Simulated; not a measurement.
**NbRu: how far a computed U hangs on its recipe**

Wanted: U for Nb and Ru in NbRu without fitting to experiment, with its cost and its spread between recipes.

Main program and level: unnamed code; functionals named at each step; plane waves, collinear spin, no spin–orbit coupling.

## Step 1: Starting point

Symmetry: Pm-3m, No. 221, cubic system. Conventional cell: a = 3.184 Å, b = 3.184 Å, c = 3.184 Å, α = 90.00°, β = 90.00°, γ = 90.00°. Nearest to Nb lie 8 Ru at 2.76 Å. Nearest to Ru lie 8 Nb at 2.76 Å. Farther neighbours are not listed.

## Step 2: Choosing the state

The response depends on the magnetic state, so a state is chosen first.

3 starts were run under PBE; the lowest per atom is taken, and its run is shown. Energies are taken at zero occupation width. All starts end non-magnetic.

input.yaml

```yaml
crystal:
  lattice:
    - [3.184, 0.0, 0.0]
    - [0.0, 3.184, 0.0]
    - [0.0, 0.0, 3.184]
  atoms:
    - { symbol: Nb, position: [0.0, 0.0, 0.0], spin: 1.0 }
    - { symbol: Ru, position: [0.5, 0.5, 0.5], spin: 1.5 }
magnetization:
  spin_polarized: true
kpoints:
  mp_grid: { grid: [12, 12, 12] }
hamiltonian:
  xc: pbe
scf:
  occupations: { method: fermi_dirac, width: 0.09 }
output:
  eigenvalues: true
```

Command:

```
dft run input.yaml --threads 4 --pin off --max-ram 8192MiB --backend cpu --events-out ev --progress --plain --runs-dir out
```

Numbers of over 12 decimals in the logs are rounded to 6 here.

Log:

```text
Engine: dft, aarch64-unknown-linux-gnu
Pseudopotentials: kind: paw
Pseudopotential: Nb, paw, valence charge 13, recommended cutoff 420 eV (normal), Nb.paw
Pseudopotential: Ru, paw, valence charge 16, recommended cutoff 420 eV (normal), Ru.paw
Functional definition: PBE
  parameter kappa = 0.804
  parameter beta = 0.066725
  exchange = pbe_x(kappa = kappa, mu = beta*pi^2/3)
  correlation = pbe_c(beta = beta)
Crystal: 2 atoms, lattice volume = 32.279 Å³
Basis set: ecut = 420 eV, 619 PW (Γ)
Bands: 20, of which v1, the nominal top of the filled ones, is band 15 counted from 1 (14 counted from 0)
Symmetry: 48 space group operations
Space group: Pm-3m (ITA 221), of the structure as read, at distance tolerance 3.2e-5 Å
Magnetic group: BNS 221.92 (UNI 1594), of the structure as read, at distance tolerance 3.2e-5 Å
k-points: 84 of 1728
Non-local potential: Nb, projectors of the file, l = 0: 3, l = 1: 2, l = 2: 2, l = 3: 1
Non-local potential: Ru, projectors of the file, l = 0: 3, l = 1: 2, l = 2: 2, l = 3: 1
PAW form: soft (Blöchl's): semilocal exchange-correlation on the pseudo side does not see the compensation charge
PAW one-centre angular grid: Nb, 590 points (default); XC on 64 Gauss nodes
PAW one-centre angular grid: Ru, 590 points (default); XC on 64 Gauss nodes
Initial density: superposition of atomic densities (chi_scale 0.1, normalization cell)
Starting moments: Σ|m| = 2.5 μB on 2 of 2 sites
Initial wavefunctions: pseudopotential atomic-orbital guess
Functional: x = pbe(κ = 0.804, μ = 0.219515), c = pbe(β = 0.066725)
[...]
SCF converged after 12 iterations
Magnetization: 0.0000 μB (14.5000 up, 14.5000 down)
Absolute magnetization: 0.0000 μB (∫|ρ↑−ρ↓|, with the PAW one-centre terms)
Spin contamination: 0.0000 ħ² per cell (⟨S²⟩ above its minimum at these occupations)
Per-site moments (μB) at R_I (Å): [(6.628532449405272e-8, 1.137438), (4.1198789705651386e-6, 1.137438)]
Free energy (F): -10431.344214 eV
Harris-Foulkes:  -10431.344214 eV  (|F-HF|=1.27e-11)
Internal energy: -10431.260280 eV  (E = F + TS)
E sigma→0 (E₀):  -10431.302247 eV
Entropy (-TS):   -0.083934 eV (-41.967 meV/atom)
Fermi energy:    20.497778 eV
--- Per-component energies (eV) ---
  E_band       = -152.559064
  E_kinetic    = 908.480808
  E_local      = -2099.555960  (includes V_loc(G=0)·N_el)
  E_nonlocal   = 462.080660
  E_hartree    = 678.966238
  E_xc         = -366.051908
  E_vxc        = -452.057915  (∫ρ·V_xc dr)
  E_paw        = -6534.081942  (= ΣΔE_a)
  E_vpaw       = -329.439159  (= ΣTr[D̂ρ^β])
  E_aug_tail   = -0.000179  (compensation charges beyond the density's cutoff)
  E_ewald      = -3481.097996
  E_smearing   = -0.083934  (= −TS)
  E_closure    = 0.000000  (closes the sum)
  Σ components = -10431.344214   (vs F -10431.344214, Δ=0.00e0)
--- Band table (eV; the first three rows and the last of 168) ---
  k-point 0 ↑: bands = [... 11 lower, 18.2507, 18.2507, 18.2507, 21.3333, 21.3333, 23.8621, 23.8621, 23.8621, ... 1 higher]
  k-point 1 ↑: bands = [... 11 lower, 18.2400, 18.2400, 18.2998, 21.1704, 21.3932, 23.4724, 23.4724, 23.7644, ... 1 higher]
  k-point 2 ↑: bands = [... 11 lower, 18.2188, 18.2188, 18.4420, 20.7167, 21.5553, 22.6365, 22.6365, 23.4921, ... 1 higher]
  k-point 83 ↓: bands = [... 11 lower, 17.6647, 17.6647, 17.6647, 20.3380, 20.3380, 23.8297, 23.8297, 27.5241, ... 1 higher]
```

Wall time 6.8 s (4 threads of Arm Neoverse V1, shared host); peak memory 0.43 GiB.

Reading the cycles: dr2 is the Hartree energy of the density residual (eV), the measure of convergence; HF is the Harris–Foulkes estimate of the energy, which meets the free energy F at convergence.

```
                           start  atoms   final state  energy (meV an atom)
                     parallel ++      2  non-magnetic                   0.0
  compensated q=(0,1/2,1/2) +−+−      4  non-magnetic                   0.2
compensated q=(1/2,1/2,1/2) +−+−      4  non-magnetic                   0.2
```

No atom keeps a moment above 0.05 μB.

Spin density of the compensated q=(0,1/2,1/2) +−+− start:

## Step 3: PBE

A run without U, to see what the plain functional makes of this start.

input.yaml

```yaml
crystal:
  lattice:
    - [3.184, 0.0, 0.0]
    - [0.0, 3.184, 0.0]
    - [0.0, 0.0, 3.184]
  atoms:
    - { symbol: Nb, position: [0.0, 0.0, 0.0] }
    - { symbol: Ru, position: [0.5, 0.5, 0.5] }
kpoints:
  mp_grid: { grid: [13, 13, 13] }
hamiltonian:
  xc: pbe
scf:
  occupations: { method: fermi_dirac, width: 0.1 }
output:
  eigenvalues: true
magnetization:
  spin_polarized: false
```

Log:

```text
[...]
Crystal: 2 atoms, lattice volume = 32.279 Å³
Basis set: ecut = 420 eV, 619 PW (Γ)
Bands: 19, of which v1, the nominal top of the filled ones, is band 15 counted from 1 (14 counted from 0)
Symmetry: 48 space group operations
[...]
k-points: 84 of 2197
[...]
SCF iter   1: F=—  HF=-10431.352550 eV  |F-HF|=—  |Δ(HF+E_count)|=         —  Δρ=3.64e-3  dr2=4.14e-3  ethr=1.77e-3  ⟨swp⟩=5.0  Hψ=6479  notcnv=0
[...]
SCF iter   6: F=-10431.353553 eV  HF=-10431.353553 eV  |F-HF|=3.11e-8  |Δ(HF+E_count)|=   1.66e-7  Δρ=9.94e-6  dr2=3.81e-8  ethr=3.45e-10  ⟨swp⟩=1.2  Hψ=4727  notcnv=0
SCF 1 converged in 6 iterations: F = -10431.353553 eV  dr2 = 3.81e-8
[...]
SCF converged after 6 iterations
Free energy (F): -10431.353553 eV
[...]
Internal energy: -10431.253280 eV  (E = F + TS)
E sigma→0 (E₀):  -10431.303416 eV
Entropy (-TS):   -0.100273 eV (-50.136 meV/atom)
Fermi energy:    20.488856 eV
[...]
--- Band table (eV; the first three rows and the last of 84) ---
  k-point 0: bands = [... 11 lower, 18.2495, 18.2495, 18.2495, 21.3320, 21.3320, 23.8605, 23.8605, 23.8605]
  k-point 1: bands = [... 11 lower, 18.2403, 18.2403, 18.2914, 21.1928, 21.3832, 23.5234, 23.5234, 23.7771]
  k-point 2: bands = [... 11 lower, 18.2206, 18.2206, 18.4134, 20.8011, 21.5242, 22.7738, 22.7738, 23.5419]
  k-point 83: bands = [... 11 lower, 17.7041, 17.7041, 17.7916, 20.3731, 20.3731, 23.7417, 23.7417, 27.6896]
```

Run time: 0.74 s. Hardware: 4 threads; peak memory 0.33 GiB; 2.4 s of CPU time.

Read from the output:

```yaml
magnetization: 0 μB
final_state: non-magnetic
```

Spin is switched off in this run, so a non-magnetic state is imposed, not found.

## Step 4: PBE, one cell

The cheapest recipe shifts the site in the one cell.

input.yaml, the sections that differ from step 3:

```yaml
kpoints:
  mp_grid: { grid: [9, 9, 9] }
hamiltonian:
  xc: pbe
  hubbard:
    sites:
      - { species: Nb, l: d, u_eff: linear-response }
      - { species: Ru, l: d, u_eff: linear-response }
    projectors: ortho-atomic
# crystal, scf, output, magnetization: as in step 3
```

Log:

```text
[...]
davidson cushion auto → on  (block headroom 4 < Hubbard manifold empty extent 5; pin scf.eigensolver.cushion to override)
LR-U cycle 1: input U_eff = [0.000, 0.000] eV
Crystal: 2 atoms, lattice volume = 32.279 Å³
Basis set: ecut = 420 eV, 619 PW (Γ)
Bands: 19, of which v1, the nominal top of the filled ones, is band 15 counted from 1 (14 counted from 0)
Symmetry: 48 space group operations
[...]
k-points: 35 of 729
[...]
iter 1 solved again at ethr=4.55e-2 eV; its pass at ethr=1.00e-1 eV (dr2=1.32e1 eV) is discarded
[...]
SCF iter  11: F=-10431.354168 eV  HF=-10431.354168 eV  |F-HF|=5.46e-12  |Δ(HF+E_count)|=  4.91e-11  Δρ=1.89e-7  dr2=4.32e-12  ethr=4.84e-12  ⟨swp⟩=2.0  Hψ=2914  notcnv=0
Converged-ψ floor refinement (derivative, response, wavefunction or occupation consumer): ⟨swp⟩=2.0  Hψ=1374  notcnv=0
SCF 1 converged in 11 iterations: F = -10431.354168 eV  dr2 = 4.32e-12
[...]
SCF 2 converged in 7 iterations: F = -10431.302334 eV  dr2 = 3.84e-13
[...]
eigensolver tolerance schedule: the retry pair's looser diagonalisation over-reported the residual by 0.18 of it (diagonalisation noise at 0.18 of the residual, at the tolerance the schedule requests for it); recorded, not acted on — ethr = c·dr2/N_el stays at c = 1.0e-1
[...]
SCF 3 converged in 7 iterations: F = -10431.262969 eV  dr2 = 1.03e-12
LR-U cycle 1: largest |computed − input| of the U and V asked for = 4.2122 eV
LR-U result after 1 cycle(s), on one cell, whose images are shifted too, at d_alpha = 0.0125 eV:
  orbit [0]: n₀ = 4.1481, χ₀ = -0.8366 eV⁻¹, χ = -0.2304 eV⁻¹, U = 3.164 eV (written back: yes)
[...]
Signs of the perturbation — each orbit's converged response is one sign's alone; on orbit [0], the minus sign is not solved: the plus sign's trace and free energy read its response alike; on orbit [1], the minus sign is not solved: the plus sign's trace and free energy read its response alike
[...]
SCF 4 converged in 10 iterations: F = -10423.633332 eV  dr2 = 9.50e-8
[...]
SCF converged after 10 iterations
Free energy (F): -10423.633332 eV
[...]
Internal energy: -10423.545320 eV  (E = F + TS)
E sigma→0 (E₀):  -10423.589326 eV
Entropy (-TS):   -0.088012 eV (-44.006 meV/atom)
Fermi energy:    20.489147 eV
[...]
--- Band table (eV; the first three rows and the last of 35) ---
  k-point 0: bands = [... 11 lower, 17.5869, 17.5869, 17.5869, 21.3103, 21.3103, 23.6608, 23.6608, 23.6608]
  k-point 1: bands = [... 11 lower, 17.5543, 17.5543, 17.6631, 21.0215, 21.4194, 23.0495, 23.0495, 23.4998]
  k-point 2: bands = [... 11 lower, 17.4877, 17.4877, 17.8727, 20.2616, 21.6960, 21.9252, 21.9252, 23.0820]
  k-point 34: bands = [... 11 lower, 17.8376, 17.8376, 17.8816, 20.5226, 20.5226, 23.4810, 23.4810, 28.0612]
Occupation matrices written to <dir>
```

It took 1.9 s on 4 threads; peak memory 0.3 GiB.

The response of each shell:

```
site  electrons  χ₀ (1/eV)  χ (1/eV)  U (eV)
 Nb1      4.148    -0.8366   -0.2304    3.16
 Ru2      7.297    -0.8838   -0.1898    4.21
```

For Nb1 the on-site elements alone give 1/χ₀ − 1/χ = 3.15 eV, the inverses of the full matrices 1.20 eV, and the program reports 3.16 eV, after an interpolation towards a dense mesh that it makes on unshifted meshes and on single cells of several shells. The state, moments and gap printed next belong to the closing SCF at this U.

This step gave:

```yaml
magnetization: 0 μB
final_state: non-magnetic
```

U on Nb is 3.16 eV. All images of the site are shifted together here, so the value is not converged.

Spin is switched off in this run, so a non-magnetic state is imposed, not found.

## Step 5: PBE, q-mesh 2×2×2

A mesh of wavevectors stands for a supercell in which the shifted site is farther from its images.

input.yaml, as its differences from that of step 4:

```diff
@@ -9,3 +9,3 @@
 kpoints:
-  mp_grid: { grid: [9, 9, 9] }
+  mp_grid: { grid: [10, 10, 10] }
 hamiltonian:
@@ -17,2 +17,3 @@
     projectors: ortho-atomic
+    lr: { qmesh: [2, 2, 2] }
 scf:
```

Log:

```text
[...]
LR-U cycle 1: input U_eff = [0.000, 0.000] eV
Crystal: 2 atoms, lattice volume = 32.279 Å³
Basis set: ecut = 420 eV, 619 PW (Γ)
Bands: 19, of which v1, the nominal top of the filled ones, is band 15 counted from 1 (14 counted from 0)
Symmetry: 48 space group operations
[...]
k-points: 56 of 1000
[...]
SCF iter  12: F=-10431.353161 eV  HF=-10431.353161 eV  |F-HF|=1.82e-12  |Δ(HF+E_count)|=  9.09e-12  Δρ=5.26e-8  dr2=1.22e-12  ethr=1.00e-12  ⟨swp⟩=2.0  Hψ=2194  notcnv=0
SCF 1 converged in 12 iterations: F = -10431.353161 eV  dr2 = 1.22e-12
[...]
LR-U reference ψ shed before the perturbed-orbit SCFs — 0.01 GiB of wavefunction and exchange-operator storage released
NSCF: frozen V_eff on 56 k-points
[...]
DFPT response loops at q = (0, 0, -0.5) (fractional): preconditioner auto → Kerker (q_TF=auto, 2.680 Å⁻¹) (partly filled bands, converged f_vac=0.000); β = 1.00, the filter's whole step (`scf.mixing.beta` (0.50) is not read by the response loops under this deck's `scf.mixing.preconditioner`; to damp them name `kerker` or `kerker_dos`, under which they read `scf.mixing.beta`, and type it under 1.00, their step now; both keys bind the ground state too); Broyden in place of MSR1
[...]
LR-U cycle 1: largest |computed − input| of the U and V asked for = 4.1485 eV
LR-U result after 1 cycle(s), on the 2×2×2 q mesh at shift [0, 0, 0]:
[...]
q = [0.0000, 0.0000, 0.0000], weight 0.1250: sites [0, 1] shifted on 56 pairs of k-points with 27 bands, 12 passes, the loops' stops and last bands leave some 3.0e-5 eV⁻¹ in χ
[...]
SCF 2 converged in 10 iterations: F = -10424.302370 eV  dr2 = 7.97e-8
[...]
SCF converged after 10 iterations
Free energy (F): -10424.302370 eV
[...]
Internal energy: -10424.204352 eV  (E = F + TS)
E sigma→0 (E₀):  -10424.253361 eV
Entropy (-TS):   -0.098018 eV (-49.009 meV/atom)
Fermi energy:    20.469890 eV
[...]
--- Band table (eV; the first three rows and the last of 56) ---
  k-point 0: bands = [... 11 lower, 17.5848, 17.5848, 17.5848, 21.2986, 21.2986, 23.6254, 23.6254, 23.6254]
  k-point 1: bands = [... 11 lower, 17.5589, 17.5589, 17.6474, 21.0632, 21.3875, 23.1140, 23.1140, 23.4934]
  k-point 2: bands = [... 11 lower, 17.5024, 17.5024, 17.8230, 20.4293, 21.6220, 22.1096, 22.1096, 23.1409]
  k-point 55: bands = [... 11 lower, 17.7815, 17.7815, 17.7815, 20.4158, 20.4158, 23.6603, 23.6603, 27.7317]
Occupation matrices written to <dir>
```

The job ended after 20 s (4 threads; peak memory 0.45 GiB; 76 s of CPU time).

The response of each shell:

```
site  electrons  χ₀ (1/eV)  χ (1/eV)  U (eV)
 Nb1      4.151     -1.365   -0.3044    2.65
 Ru2      7.299     -1.321   -0.2091    4.15
```

For Nb1 the on-site elements alone give 1/χ₀ − 1/χ = 2.55 eV, the inverses of the full matrices 2.34 eV, and the program reports 2.65 eV, after an interpolation towards a dense mesh that it makes on unshifted meshes and on single cells of several shells. The state, moments and gap printed next belong to the closing SCF at this U.

Read from the output:

| Item | Value |
| --- | --- |
| magnetization | 0 μB |
| final state | non-magnetic |

U on Nb is 2.65 eV here against 3.16 eV (-16 %) in the run that differs in the way the response is sampled and in its k-mesh (PBE, one cell), at 12 times its CPU time.

Spin is switched off in this run, so a non-magnetic state is imposed, not found.

## Step 6: PBE, q-mesh 2×2×2

This input is changed on purpose, to see how the response run answers a poor choice.

input.yaml, the sections that differ from step 5:

```yaml
kpoints:
  mp_grid: { grid: [12, 12, 12] }
hamiltonian:
  xc: pbe
  hubbard:
    sites:
      - { species: Nb, l: d, u_eff: linear-response }
      - { species: Ru, l: d, u_eff: linear-response }
    projectors: ortho-atomic
    lr: { qmesh: [2, 2, 2], d_alpha: 0.05 }
scf:
  occupations: { method: fermi_dirac, width: 0.1 }
  max_iter: 100
# crystal, output, magnetization: as in step 5
```

Log:

```text
Error: inconsistent input (hamiltonian.hubbard.lr.d_alpha, hamiltonian.hubbard.lr.qmesh): on qmesh the responses are derivatives, which take no amplitude; drop d_alpha or qmesh
```

Run time: 0.06 s. Hardware: 4 threads; peak memory 0.077 GiB.

The input was rejected at the start.

The program's message: “Error: inconsistent input (hamiltonian.hubbard.lr.d_alpha, hamiltonian.hubbard.lr.qmesh): on qmesh the responses are derivatives, which take no amplitude; drop d_alpha or qmesh”

The fault put into the input: d_alpha beside a q mesh.

## Step 7: PBE, shifted q-mesh 2×2×2

A mesh of wavevectors stands for a supercell in which the shifted site is farther from its images; shifted off q = 0, it leaves out the wavevector at which all images move together.

input.yaml, as its differences from that of step 6:

```diff
@@ -17,6 +17,5 @@
     projectors: ortho-atomic
-    lr: { qmesh: [2, 2, 2], d_alpha: 0.05 }
+    lr: { qmesh: [2, 2, 2], qmesh_shift: [0.5, 0.5, 0.5] }
 scf:
   occupations: { method: fermi_dirac, width: 0.1 }
-  max_iter: 100
 output:
```

Log:

```text
[...]
LR-U cycle 1: input U_eff = [0.000, 0.000] eV
Crystal: 2 atoms, lattice volume = 32.279 Å³
Basis set: ecut = 420 eV, 619 PW (Γ)
Bands: 19, of which v1, the nominal top of the filled ones, is band 15 counted from 1 (14 counted from 0)
Symmetry: 48 space group operations
[...]
k-points: 84 of 1728
[...]
--- Band table (eV; the first three rows and the last of 84) ---
  k-point 0: bands = [... 11 lower, 17.5589, 17.5589, 17.5589, 21.2938, 21.2938, 23.6262, 23.6262, 23.6262]
  k-point 1: bands = [... 11 lower, 17.5402, 17.5402, 17.6023, 21.1288, 21.3560, 23.2567, 23.2567, 23.5341]
  k-point 2: bands = [... 11 lower, 17.4947, 17.4947, 17.7266, 20.6703, 21.5282, 22.4583, 22.4583, 23.2791]
  k-point 83: bands = [... 11 lower, 17.7927, 17.7927, 17.7927, 20.4238, 20.4238, 23.6452, 23.6452, 27.7332]
Occupation matrices written to <dir>
[key lines of the parts left out:]
SCF converged after 10 iterations
Free energy (F): -10424.192553 eV
Fermi energy:    20.465983 eV
```

Run time: 22 s. Hardware: 4 threads; peak memory 0.73 GiB; 86 s of CPU time.

The response of each shell:

```
site  electrons  χ₀ (1/eV)  χ (1/eV)  U (eV)
 Nb1      4.151     -1.437   -0.3048    2.68
 Ru2      7.299     -1.281   -0.2051    4.23
```

For Nb1 the on-site elements alone give 1/χ₀ − 1/χ = 2.59 eV, the inverses of the full matrices 2.68 eV, and the program reports 2.68 eV. The state, moments and gap printed next belong to the closing SCF at this U.

This step gave:

```yaml
magnetization: 0 μB
final_state: non-magnetic
```

U on Nb is 2.68 eV here against 2.65 eV (+1 %) in the run that differs in the way the response is sampled and in its k-mesh (PBE, q-mesh 2×2×2), at 1.1 times its CPU time. Only one of the two values carries the program's interpolation, which is part of the difference.

Spin is switched off in this run, so a non-magnetic state is imposed, not found.

(Part 1 of 2 ends here.)

[Logs and program files are shortened in this print: banners, set-up blocks, solver, clock and traceback lines can be left out without a mark of their own.]

[Logs are printed without paths, hosts, clocks, repeated set-up lines and the standing remarks that a program may print on its own settings, such as how far it seeks lower states.]

[Hosts, paths, dates, database ids (printed as entryN), source tags and the programs' standing remarks are cut or masked in the printed files.]

[Where a cell is said to come from a database of computed structures, the database is the Materials Project.]
